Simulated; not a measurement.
# Decaying states in the gap of HCl, part 2 of 2

How good a tunnel barrier is HCl, and along which direction does it leak most?

PBE DFT, plane waves, PAW files (the session's first sound run).

So far, gap on path (eV): step 2 (the bulk crystal and its band edges) 5.15.

## (6) Complex bands, plane (100), k-mesh 10×10×10

Level of this step: PBE DFT, plane waves, PAW files; complex bands by layer matching along the plane's normal.

The same for the (100) plane, at (0, 0) and (0.5, 0), to see how the decay depends on direction.

Input file input.yaml:

```yaml
crystal:
  lattice:
    - [5.748362, 0.0, 0.0]
    - [0.0, 4.343808, 0.0]
    - [2.874181, 2.171904, 2.125369]
  atoms:
    - { symbol: H, position: [0.0, 0.313476, 0.0] }
    - { symbol: Cl, position: [0.0, 0.018524, 0.0] }
kpoints:
  mp_grid: { grid: [10, 10, 10] }
scf:
  occupations: { method: fixed }
hamiltonian:
  xc: pbe
output:
  eigenvalues: true
  transmission:
    leads: [[0, 0]]
    kpoints: [[0.0, 0.0], [0.5, 0.0]]
    e_range: [-1.0, 6.15]
    de: 0.12
```

The run is started by

```sh
dft run input.yaml --threads 2 --pin off --max-ram 4096MiB --backend cpu --events-out ev --progress --plain --runs-dir out
```

Numbers of over 12 decimals in the logs are rounded to 6 here.

Output:

```text
[...]
Crystal: 2 atoms, lattice volume = 53.070 Å³
Basis set: ecut = 420 eV, 1013 PW (Γ)
Bands: 8, of which v1, the nominal top of the filled ones, is band 4 counted from 1 (3 counted from 0)
Symmetry: 4 space group operations
[...]
k-points: 171 of 1000 (time reversal used)
[...]
E sigma→0 (E₀):  -1096.275408 eV
Fermi energy:    -3.267091 eV
[...]
--- Band table (eV; the first three rows and the last of 171) ---
[...]
--- Transmission ---
  basis      : 221 plane waves across, 3 finite elements along
  points     : 2, as listed
[...]
crystal 0  : H1Cl1, at the sites [0, 0], period 2.1254 Å: whole cells are its period
[...]
channels       : 0.000000e0 a spin
[...]
slowest decay  : 0.4941 /Å at (0.0000, 0.0000)
[key lines of the parts left out:]
SCF converged after 6 iterations
Free energy (F): -1096.275408 eV
```

It took 28 s on 2 threads of Intel Xeon Platinum 8488C (Sapphire Rapids), shared host; peak memory 0.57 GiB; 32 s of CPU time.

K parallel (0, 0); values up to 1.5 1/Å, a degenerate pair printed once or twice; energies at which all values exceed this have no row. Table of Im kz of the slowest decaying states by energy, zero at the highest filled level on the SCF mesh:

| energy (eV) | decay 1 (Å⁻¹) | decay 2 (Å⁻¹) | decay 3 (Å⁻¹) | decay 4 (Å⁻¹) |
| --- | --- | --- | --- | --- |
| -1.000 | 0.196 | 0.323 | 1.25 | 1.39 |
| -0.520 | 1.26 | 1.30 | 1.46 | - |
| -0.040 | 0.354 | 1.19 | 1.26 | 1.41 |
| 0.440 | 0.318 | 0.478 | 0.881 | 1.25 |
| 1.040 | 0.428 | 0.553 | 0.972 | 1.24 |
| 1.520 | 0.469 | 0.587 | 1.01 | 1.23 |
| 2.000 | 0.490 | 0.608 | 1.02 | 1.17 |
| 2.480 | 0.495 | 0.620 | 1.03 | 1.10 |
| 2.960 | 0.487 | 0.625 | 1.03 | 1.03 |
| 3.440 | 0.465 | 0.625 | 0.949 | 1.02 |
| 4.040 | 0.413 | 0.618 | 0.831 | 1.01 |
| 4.520 | 0.338 | 0.608 | 0.714 | 0.993 |
| 5.000 | 0.180 | 0.552 | 0.597 | 0.945 |
| 5.480 | 0.258 | 0.577 | 0.881 | 0.950 |
| 5.960 | 0.555 | 0.816 | 0.922 | 1.03 |

At the listed wavevectors the last open channel is at -0.04 eV and the next at +5.24 eV on the grid. At +2.60 eV, the grid energy nearest the filling level (the middle of the gap on the SCF mesh), the slowest state at the listed wavevectors decays with κ = 0.494 Å⁻¹, its amplitude falling by e over 2.0 Å; the first such run, plane (001), gave 0.462 Å⁻¹.

## (7) Band edges under strain, k-mesh 10×10×10, strain -0.02

This step: PBE DFT, plane waves, PAW files.

The edges again under strain -0.02, with the ions at fixed fractions.

Input file input.yaml:

```yaml
crystal:
  lattice:
    - [4.250738, 0.0, 0.0]
    - [0.0, 5.748362, 0.0]
    - [2.125369, 2.874181, 2.12846592]
  atoms:
    - { symbol: H, position: [0.313476, 0.313476, 0.373048] }
    - { symbol: Cl, position: [0.018524, 0.018524, 0.962952] }
kpoints:
  mp_grid: { grid: [10, 10, 10] }
  band_path: { path: [VBM, CBM], npoints: 30 }
scf:
  occupations: { method: fixed }
hamiltonian:
  xc: pbe
output:
  eigenvalues: true
```

Output:

```text
[...]
Crystal: 2 atoms, lattice volume = 52.009 Å³
Basis set: ecut = 420 eV, 993 PW (Γ)
Bands: 8, of which v1, the nominal top of the filled ones, is band 4 counted from 1 (3 counted from 0)
Symmetry: 4 space group operations
[...]
k-points: 171 of 1000 (time reversal used)
[...]
SCF iter   1: F=—  HF=-1096.254384 eV  |F-HF|=—  |Δ(HF+E_count)|=         —  Δρ=1.20e-3  dr2=3.80e-4  ethr=1.77e-3  ⟨swp⟩=5.0  Hψ=9696  notcnv=0  defer=330
[...]
SCF iter   6: F=-1096.254432 eV  HF=-1096.254432 eV  |F-HF|=6.18e-10  |Δ(HF+E_count)|=  3.41e-10  Δρ=3.58e-6  dr2=3.49e-9  ethr=7.37e-10  ⟨swp⟩=4.0  Hψ=7698  notcnv=0
SCF 1 converged in 6 iterations: F = -1096.254432 eV  dr2 = 3.49e-9
[...]
NSCF: frozen V_eff on 46 k-points
[...]
SCF converged after 6 iterations
Free energy (F): -1096.254432 eV
[...]
Internal energy: -1096.254432 eV  (E = F + TS)
E sigma→0 (E₀):  -1096.254432 eV
Fermi energy:    -3.197401 eV
[...]
--- Band table (eV; the first three rows and the last of 171) ---
[...]
```

Elapsed: 7.8 s, on 2 threads; peak memory 0.43 GiB.

Numbers from this step:

```
free energy        : -1096.2544 eV
Fermi energy       : -3.197 eV
gap on the k-mesh  : 5.289 eV
gap on path        : 5.289 eV, by band count; negative where bands overlap
direct gap on path : 5.289 eV
```

Levels at VBM (eV): -3.83, 0.00, 0.00, 5.29.

The searched edges give 5.29 eV, as on the mesh.

## (8) Complex bands under strain, strain -0.02

This step: PBE DFT, plane waves, PAW files; complex bands by layer matching along the plane's normal.

The complex bands of the strained cell.

input.yaml, the sections that differ from step 7:

```yaml
kpoints:
  mp_grid: { grid: [10, 10, 10] }
output:
  eigenvalues: true
  transmission:
    leads: [[0, 0]]
    kpoints: [[0.0, 0.0], [0.5, 0.0]]
    e_range: [-1.0, 6.29]
    de: 0.15
# crystal, scf, hamiltonian: as in step 7
```

Output:

```text
[...]
Crystal: 2 atoms, lattice volume = 52.009 Å³
Basis set: ecut = 420 eV, 993 PW (Γ)
Bands: 8, of which v1, the nominal top of the filled ones, is band 4 counted from 1 (3 counted from 0)
Symmetry: 4 space group operations
[...]
k-points: 171 of 1000 (time reversal used)
[...]
SCF iter   1: F=—  HF=-1096.254384 eV  |F-HF|=—  |Δ(HF+E_count)|=         —  Δρ=1.20e-3  dr2=3.80e-4  ethr=1.77e-3  ⟨swp⟩=5.0  Hψ=9696  notcnv=0  defer=330
[...]
SCF iter   6: F=-1096.254432 eV  HF=-1096.254432 eV  |F-HF|=6.18e-10  |Δ(HF+E_count)|=  3.41e-10  Δρ=3.58e-6  dr2=3.49e-9  ethr=7.37e-10  ⟨swp⟩=4.0  Hψ=7698  notcnv=0
SCF 1 converged in 6 iterations: F = -1096.254432 eV  dr2 = 3.49e-9
[...]
transmission: 3 of 6 steps passed
transmission: 6 of 6 steps passed
SCF converged after 6 iterations
Free energy (F): -1096.254432 eV
[...]
Internal energy: -1096.254432 eV  (E = F + TS)
E sigma→0 (E₀):  -1096.254432 eV
Fermi energy:    -3.197401 eV
[...]
--- Band table (eV; the first three rows and the last of 171) ---
[...]
--- Transmission ---
  basis      : 213 plane waves across, 3 finite elements along
  points     : 2, as listed
[...]
crystal 0  : Cl1H1, at the sites [0, 0], period 2.1285 Å: whole cells are its period
[...]
channels       : 0.000000e0 a spin
[...]
slowest decay  : 0.4718 /Å at (0.0000, 0.0000)
```

It took 26 s on 2 threads; peak memory 0.54 GiB; 30 s of CPU time.

Numbers from this step:

```yaml
level_to_which_the_leads_are_filled: 2.644 eV from the Fermi level
decay_constant_at_the_filling_level_zone_centre: 0.4718 Å⁻¹
decay_constant_at_the_filling_level_slowest_listed_point: 0.4718 Å⁻¹
```

K parallel (0, 0); values up to 1.5 1/Å, a degenerate pair printed once or twice; energies at which all values exceed this have no row. Im kz of the slowest decaying states against energy, zero at the highest filled level on the SCF mesh:

| energy (eV) | decay 1 (Å⁻¹) | decay 2 (Å⁻¹) | decay 3 (Å⁻¹) | decay 4 (Å⁻¹) |
| --- | --- | --- | --- | --- |
| -1.000 | 0.114 | 0.555 | 0.583 | 0.758 |
| -0.550 | 0.416 | 0.561 | 0.587 | 1.06 |
| 0.050 | 0.246 | 0.545 | 0.560 | 0.584 |
| 0.500 | 0.555 | 0.578 | 0.827 | 0.842 |
| 0.950 | 0.545 | 0.567 | 0.909 | 0.920 |
| 1.550 | 0.525 | 0.548 | 0.952 | 0.98 |
| 2.000 | 0.505 | 0.530 | 0.967 | 1.00 |
| 2.450 | 0.481 | 0.508 | 0.973 | 1.02 |
| 3.050 | 0.440 | 0.471 | 0.970 | 1.02 |
| 3.500 | 0.402 | 0.438 | 0.962 | 1.02 |
| 3.950 | 0.355 | 0.399 | 0.950 | 1.01 |
| 4.550 | 0.271 | 0.333 | 0.927 | 0.992 |
| 5.000 | 0.173 | 0.267 | 0.906 | 0.976 |
| 5.450 | 0.170 | 0.882 | 0.941 | 0.957 |
| 6.050 | 0.844 | 0.853 | 0.927 | 0.964 |

K parallel (0.5, 0); values up to 1.5 1/Å, a degenerate pair printed once or twice; energies at which all values exceed this have no row. The Im kz of the slowest decaying states by energy, zero at the highest filled level on the SCF mesh:

| energy (eV) | decay 1 (Å⁻¹) | decay 2 (Å⁻¹) | decay 3 (Å⁻¹) |
| --- | --- | --- | --- |
| -1.00 | 0.452 | 0.711 | 0.798 |
| -0.70 | 0.610 | 0.648 | - |
| -0.25 | 0.436 | 0.559 | 0.619 |
| 0.05 | 0.611 | 0.668 | 0.672 |
| 0.35 | 0.604 | 0.736 | 0.765 |
| 0.65 | 0.597 | 0.777 | 0.822 |
| 1.10 | 0.585 | 0.814 | 0.872 |
| 1.40 | 0.576 | 0.828 | 0.892 |
| 1.70 | 0.566 | 0.837 | 0.906 |
| 2.15 | 0.547 | 0.841 | 0.916 |
| 2.45 | 0.533 | 0.840 | 0.918 |
| 2.75 | 0.518 | 0.836 | 0.918 |
| 3.05 | 0.500 | 0.829 | 0.914 |
| 3.50 | 0.471 | 0.814 | 0.904 |
| 3.80 | 0.449 | 0.801 | 0.896 |
| 4.10 | 0.424 | 0.787 | 0.885 |
| 4.55 | 0.381 | 0.761 | 0.865 |
| 4.85 | 0.348 | 0.741 | 0.850 |
| 5.15 | 0.309 | 0.719 | 0.833 |
| 5.45 | 0.263 | 0.695 | 0.815 |
| 5.90 | 0.164 | 0.653 | 0.783 |
| 6.20 | 0.622 | 0.760 | 1.49 |

At the listed wavevectors the last open channel is at -0.10 eV and the next at +5.30 eV on the grid. At +2.60 eV, the grid energy nearest the filling level (the middle of the gap on the SCF mesh), the slowest state at the listed wavevectors decays with κ = 0.472 Å⁻¹, its amplitude falling by e over 2.1 Å; the first such run, plane (001), gave 0.462 Å⁻¹.

## (9) Band edges under strain, k-mesh 10×10×10, strain 0.02

This step: PBE DFT, plane waves, PAW files.

The edges again under strain +0.02, with the ions at fixed fractions.

Input file input.yaml:

```yaml
crystal:
  lattice:
    - [4.250738, 0.0, 0.0]
    - [0.0, 5.748362, 0.0]
    - [2.125369, 2.874181, 2.21534208]
  atoms:
    - { symbol: H, position: [0.313476, 0.313476, 0.373048] }
    - { symbol: Cl, position: [0.018524, 0.018524, 0.962952] }
kpoints:
  mp_grid: { grid: [10, 10, 10] }
  band_path: { path: [VBM, CBM], npoints: 30 }
scf:
  occupations: { method: fixed }
hamiltonian:
  xc: pbe
output:
  eigenvalues: true
```

Output:

```text
[...]
Crystal: 2 atoms, lattice volume = 54.131 Å³
Basis set: ecut = 420 eV, 1049 PW (Γ)
Bands: 8, of which v1, the nominal top of the filled ones, is band 4 counted from 1 (3 counted from 0)
Symmetry: 4 space group operations
[...]
k-points: 171 of 1000 (time reversal used)
[...]
SCF iter   1: F=—  HF=-1096.275195 eV  |F-HF|=—  |Δ(HF+E_count)|=         —  Δρ=1.14e-3  dr2=4.35e-4  ethr=1.77e-3  ⟨swp⟩=5.1  Hψ=9661  notcnv=0  defer=331
[...]
SCF iter   6: F=-1096.275483 eV  HF=-1096.275483 eV  |F-HF|=1.32e-9  |Δ(HF+E_count)|=   1.07e-8  Δρ=3.70e-6  dr2=4.18e-9  ethr=6.90e-10  ⟨swp⟩=4.0  Hψ=7631  notcnv=0
SCF 1 converged in 6 iterations: F = -1096.275483 eV  dr2 = 4.18e-9
[...]
SCF converged after 6 iterations
Free energy (F): -1096.275483 eV
[...]
Internal energy: -1096.275483 eV  (E = F + TS)
E sigma→0 (E₀):  -1096.275483 eV
Fermi energy:    -3.330766 eV
[...]
--- Band table (eV; the first three rows and the last of 171) ---
[...]
```

The job ended after 7 s (2 threads; peak memory 0.44 GiB; 7.5 s of CPU time).

This step gave:

| Property | Result |
| --- | --- |
| free energy | -1096.2755 eV |
| Fermi energy | -3.331 eV |
| gap on the k-mesh | 5.007 eV |
| gap on path | 5.007 eV, by band count; negative where bands overlap |
| direct gap on path | 5.007 eV |

Levels at VBM (eV): -3.73, -0.02, 0.00, 5.01.

The searched edges give 5.01 eV, as on the mesh.

For the gap on path, step 7 gave 5.29 eV; this run, with strain 0.02, gives 5.01 eV. That is -70.4 meV per 1 % of strain between these two points.

## (10) Complex bands under strain, strain 0.02

This step: PBE DFT, plane waves, PAW files; complex bands by layer matching along the plane's normal.

The complex bands of the strained cell.

input.yaml, the sections that differ from step 9:

```yaml
kpoints:
  mp_grid: { grid: [10, 10, 10] }
output:
  eigenvalues: true
  transmission:
    leads: [[0, 0]]
    kpoints: [[0.0, 0.0], [0.5, 0.0]]
    e_range: [-1.0, 6.01]
    de: 0.14
# crystal, scf, hamiltonian: as in step 9
```

Output:

```text
[...]
Crystal: 2 atoms, lattice volume = 54.131 Å³
Basis set: ecut = 420 eV, 1049 PW (Γ)
Bands: 8, of which v1, the nominal top of the filled ones, is band 4 counted from 1 (3 counted from 0)
Symmetry: 4 space group operations
[...]
k-points: 171 of 1000 (time reversal used)
[...]
SCF iter   1: F=—  HF=-1096.275195 eV  |F-HF|=—  |Δ(HF+E_count)|=         —  Δρ=1.14e-3  dr2=4.35e-4  ethr=1.77e-3  ⟨swp⟩=5.1  Hψ=9661  notcnv=0  defer=331
[...]
SCF iter   6: F=-1096.275483 eV  HF=-1096.275483 eV  |F-HF|=1.32e-9  |Δ(HF+E_count)|=   1.07e-8  Δρ=3.70e-6  dr2=4.18e-9  ethr=6.90e-10  ⟨swp⟩=4.0  Hψ=7631  notcnv=0
SCF 1 converged in 6 iterations: F = -1096.275483 eV  dr2 = 4.18e-9
[...]
transmission: 3 of 6 steps passed
transmission: 6 of 6 steps passed
SCF converged after 6 iterations
Free energy (F): -1096.275483 eV
[...]
Internal energy: -1096.275483 eV  (E = F + TS)
E sigma→0 (E₀):  -1096.275483 eV
Fermi energy:    -3.330766 eV
[...]
--- Band table (eV; the first three rows and the last of 171) ---
[...]
--- Transmission ---
  basis      : 213 plane waves across, 3 finite elements along
  points     : 2, as listed
[...]
crystal 0  : Cl1H1, at the sites [0, 0], period 2.2153 Å: whole cells are its period
[...]
channels       : 0.000000e0 a spin
[...]
slowest decay  : 0.4636 /Å at (0.0000, 0.0000)
```

Run time: 23 s. Hardware: 2 threads; peak memory 0.55 GiB.

Numbers from this step:

| Quantity | Value |
| --- | --- |
| level to which the leads are filled | 2.504 eV from the Fermi level |
| decay constant at the filling level, zone centre | 0.4636 Å⁻¹ |
| decay constant at the filling level, slowest listed point | 0.4636 Å⁻¹ |

K parallel (0, 0); values up to 1.5 1/Å, a degenerate pair printed once or twice; energies at which all values exceed this have no row. The Im kz of the slowest decaying states by energy, zero at the highest filled level on the SCF mesh:

| energy (eV) | decay 1 (Å⁻¹) | decay 2 (Å⁻¹) | decay 3 (Å⁻¹) | decay 4 (Å⁻¹) |
| --- | --- | --- | --- | --- |
| -1.000 | 0.241 | 0.557 | 0.594 | 0.799 |
| -0.440 | 0.312 | 0.562 | 0.596 | 1.08 |
| -0.020 | 0.0599 | 0.560 | 0.592 | 0.815 |
| 0.540 | 0.551 | 0.582 | 0.876 | 0.886 |
| 0.960 | 0.540 | 0.571 | 0.942 | 0.955 |
| 1.520 | 0.519 | 0.550 | 0.979 | 1.01 |
| 1.940 | 0.498 | 0.531 | 0.992 | 1.03 |
| 2.500 | 0.464 | 0.499 | 0.997 | 1.04 |
| 3.060 | 0.420 | 0.461 | 0.992 | 1.04 |
| 3.480 | 0.379 | 0.426 | 0.983 | 1.04 |
| 4.040 | 0.309 | 0.369 | 0.966 | 1.03 |
| 4.460 | 0.237 | 0.314 | 0.949 | 1.02 |
| 5.020 | 0.212 | 0.922 | 0.996 | 1.03 |
| 5.440 | 0.0294 | 0.899 | 0.970 | 0.977 |
| 6.000 | 0.863 | 0.891 | 0.949 | 0.980 |

K parallel (0.5, 0); values up to 1.5 1/Å, a degenerate pair printed once or twice; energies at which all values exceed this have no row. Im kz of the slowest decaying states against energy, zero at the highest filled level on the SCF mesh:

| energy (eV) | decay 1 (Å⁻¹) | decay 2 (Å⁻¹) | decay 3 (Å⁻¹) |
| --- | --- | --- | --- |
| -1.00 | 0.467 | 0.753 | 0.840 |
| -0.72 | 0.679 | 0.681 | - |
| -0.30 | 0.377 | 0.555 | 0.638 |
| -0.02 | 0.625 | 0.668 | 0.676 |
| 0.40 | 0.612 | 0.767 | 0.807 |
| 0.68 | 0.604 | 0.801 | 0.855 |
| 0.96 | 0.595 | 0.825 | 0.886 |
| 1.38 | 0.580 | 0.846 | 0.916 |
| 1.66 | 0.569 | 0.853 | 0.927 |
| 1.94 | 0.556 | 0.856 | 0.935 |
| 2.36 | 0.535 | 0.855 | 0.939 |
| 2.64 | 0.519 | 0.851 | 0.938 |
| 3.06 | 0.492 | 0.841 | 0.932 |
| 3.34 | 0.472 | 0.831 | 0.926 |
| 3.62 | 0.450 | 0.820 | 0.918 |
| 4.04 | 0.412 | 0.799 | 0.902 |
| 4.32 | 0.383 | 0.784 | 0.890 |
| 4.60 | 0.350 | 0.766 | 0.876 |
| 5.02 | 0.290 | 0.736 | 0.853 |
| 5.30 | 0.239 | 0.713 | 0.836 |
| 5.72 | 0.120 | 0.675 | 0.807 |
| 6.00 | 0.647 | 0.786 | - |

At the listed wavevectors the last open channel is at -0.02 eV and the next at +5.02 eV on the grid. At +2.50 eV, the grid energy nearest the filling level (the middle of the gap on the SCF mesh), the slowest state at the listed wavevectors decays with κ = 0.464 Å⁻¹, its amplitude falling by e over 2.2 Å; the first such run, plane (001), gave 0.462 Å⁻¹.

## (11) A check of the settings

This step: PBE DFT, plane waves, PAW files; complex bands by layer matching along the plane's normal; changed: scf.mixing.preconditioner = "ldos".

This run repeats an earlier one, its twin (the complex run, plane (001)), with one setting changed (scf.mixing.preconditioner; files written aside). It is meant to test whether the numerical route changes the result or only the time. Where the input is shown as a difference, that is against the step before, not the twin.

input.yaml, as its differences from that of step 10:

```diff
@@ -4,3 +4,3 @@
     - [0.0, 5.748362, 0.0]
-    - [2.125369, 2.874181, 2.21534208]
+    - [2.125369, 2.874181, 2.171904]
   atoms:
@@ -12,2 +12,3 @@
   occupations: { method: fixed }
+  mixing: { preconditioner: ldos }
 hamiltonian:
@@ -19,3 +20,3 @@
     kpoints: [[0.0, 0.0], [0.5, 0.0]]
-    e_range: [-1.0, 6.01]
+    e_range: [-1.0, 6.15]
     de: 0.14
```

Output:

```text
Error: inconsistent input (scf.mixing.preconditioner, scf.occupations.method): ldos needs the smeared local DOS at the Fermi level to build its model. With no smearing kernel (method: fixed, a smearing width below the step floor, tetrahedron integration, or explicit occupations) the LDOS field is never tabulated. Use a smearing scheme with a finite width, or preconditioner: auto
```

Wall time 0.02 s (2 threads); peak memory 0.05 GiB.

The program refused the input before any cycle.

The program's message: “Error: inconsistent input (scf.mixing.preconditioner, scf.occupations.method): ldos needs the smeared local DOS at the Fermi level to build its model. With no smearing kernel (method: fixed, a smearin …”

## (12) The same cell, other settings

This step: PBE DFT, plane waves, PAW files; complex bands by layer matching along the plane's normal; changed: output.transmission.bias = [0.5], scf.max_iter = 75.

This run repeats an earlier one, its twin (the complex run, plane (001)), with two settings changed (scf.max_iter, output.transmission.bias; files written aside). The setting was drawn as a possible misstep, on purpose. Where the input is shown as a difference, that is against the step before, not the twin.

input.yaml, as its differences from that of step 11:

```diff
@@ -12,3 +12,3 @@
   occupations: { method: fixed }
-  mixing: { preconditioner: ldos }
+  max_iter: 75
 hamiltonian:
@@ -22 +22,2 @@
     de: 0.14
+    bias: [0.5]
```

Output:

```text
Error: YAML parse error: error: line 23 column 5: unknown field `bias`, expected one of leads, temperature, e_range, de, kmesh, mesh_tolerance, kpoints, reduced_basis
  --> <input>:23:5
   |
21 |     e_range: [-1.0, 6.15]
22 |     de: 0.14
23 |     bias: [0.5]
   |     ^ unknown field `bias`, expected one of leads, temperature, e_range, de, kmesh, mesh_tolerance, kpoints, reduced_basis
```

The job ended after 0.06 s (2 threads; peak memory 0.05 GiB).

The input was rejected at the start.

The program's message: “Error: YAML parse error: error: line 23 column 5: unknown field `bias`, expected one of leads, temperature, e_range, de, kmesh, mesh_tolerance, kpoints, reduced_basis”

The change that led to it: output.transmission.bias = [0.5].

## (13) Results

```
band gap                                         : 5.15 eV
least decay constant at mid-gap, normal to (001) : 0.462 Å⁻¹
least decay constant at mid-gap, normal to (010) : 0.504 Å⁻¹
least decay constant at mid-gap, normal to (100) : 0.494 Å⁻¹
least decay constant on a mesh, normal to (001)  : 0.466 Å⁻¹
least decay constant, strain -0.02               : 0.472 Å⁻¹
least decay constant, strain +0.02               : 0.464 Å⁻¹
```

In words: With PBE, the slowest decay at the wavevectors tried is κ = 0.462 Å⁻¹, normal to (001). Through such a film the transmission near mid-gap falls as exp(−2κd), a factor of ten every 2.5 Å. The directions tried decay at nearly the same rate. A free electron under a barrier of half the gap would need a mass of 0.32 mₑ to decay at this rate. A semilocal functional narrows gaps, so real decay constants are likely larger.

[Logs are printed without paths, hosts, clocks, repeated set-up lines and the standing remarks that a program may print on its own settings, such as how far it seeks lower states.]

[Hosts, paths, dates, database ids (printed as entryN), source tags and the programs' standing remarks are cut or masked in the printed files.]
